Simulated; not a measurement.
Records of electronic-structure calculations.

```cif
data_tl
_symmetry_space_group_name_H-M 'P6_3/mmc'
_symmetry_Int_Tables_number 194
_cell_length_a 3.4826
_cell_length_b 3.4826
_cell_length_c 5.4694
_cell_angle_alpha 90.000
_cell_angle_beta 90.000
_cell_angle_gamma 120.000
_cell_volume 57.45
loop_
_atom_site_label
_atom_site_type_symbol
_atom_site_symmetry_multiplicity
_atom_site_Wyckoff_symbol
_atom_site_fract_x
_atom_site_fract_y
_atom_site_fract_z
_atom_site_occupancy
Tl1 Tl 2 c 0.33333 0.66667 0.25000 1
_calc_subject 'Lattice dynamics of Tl (P6_3/mmc, 2 atoms in the cell)'
_calc_method 'DFT PBEsol, scalar-relativistic, plane waves, PseudoDojo norm-conserving pseudopotentials'
_calc_program 'unnamed code'
_calc_settings_of_one_run 'cutoff 843.553 eV, 12×12×6 k-mesh, 3×3×1 q-mesh, Methfessel-Paxton occupations, smearing width 0.15 eV'
_calc_cost '3 runs, 1.8 min in all on 8 threads of AMD EPYC 7R43, shared host (the runs of this entry)'
_calc_notes 'The q mesh is too sparse to interpolate, so only the solved wavevectors are given. With no gap, or one that is small against the smearing, the frequencies hang on the k mesh and the smearing, most of all near Kohn anomalies. Spin-orbit coupling is left out, which can matter for the heavy elements here. These are harmonic frequencies at zero temperature: anharmonic shifts, linewidths and thermal expansion are left out.'
_calc_space_group_after_relaxation_within_0p01_a 'P6_3/mmc'
_calc_volume_per_atom '28.7 Å³'
_calc_electronic_character 'no gap on this mesh'
_calc_highest_optical_mode_at_the_zone_centre_no_lo_to_term '91.8 cm⁻¹'
_calc_lowest_optical_zone_centre_mode '31.1 cm⁻¹'
_calc_lowest_mode_on_the_q_mesh_acoustic_modes_at_gamma_apart '17.9 cm⁻¹'
_calc_imaginary_modes_on_the_3x3x1_q_mesh 'none'
```

[Logs are printed without paths, hosts, clocks, repeated set-up lines and the standing remarks that a program may print on its own settings, such as how far it seeks lower states.]

[Hosts, paths, dates, database ids (printed as entryN), source tags and the programs' standing remarks are cut or masked in the printed files.]
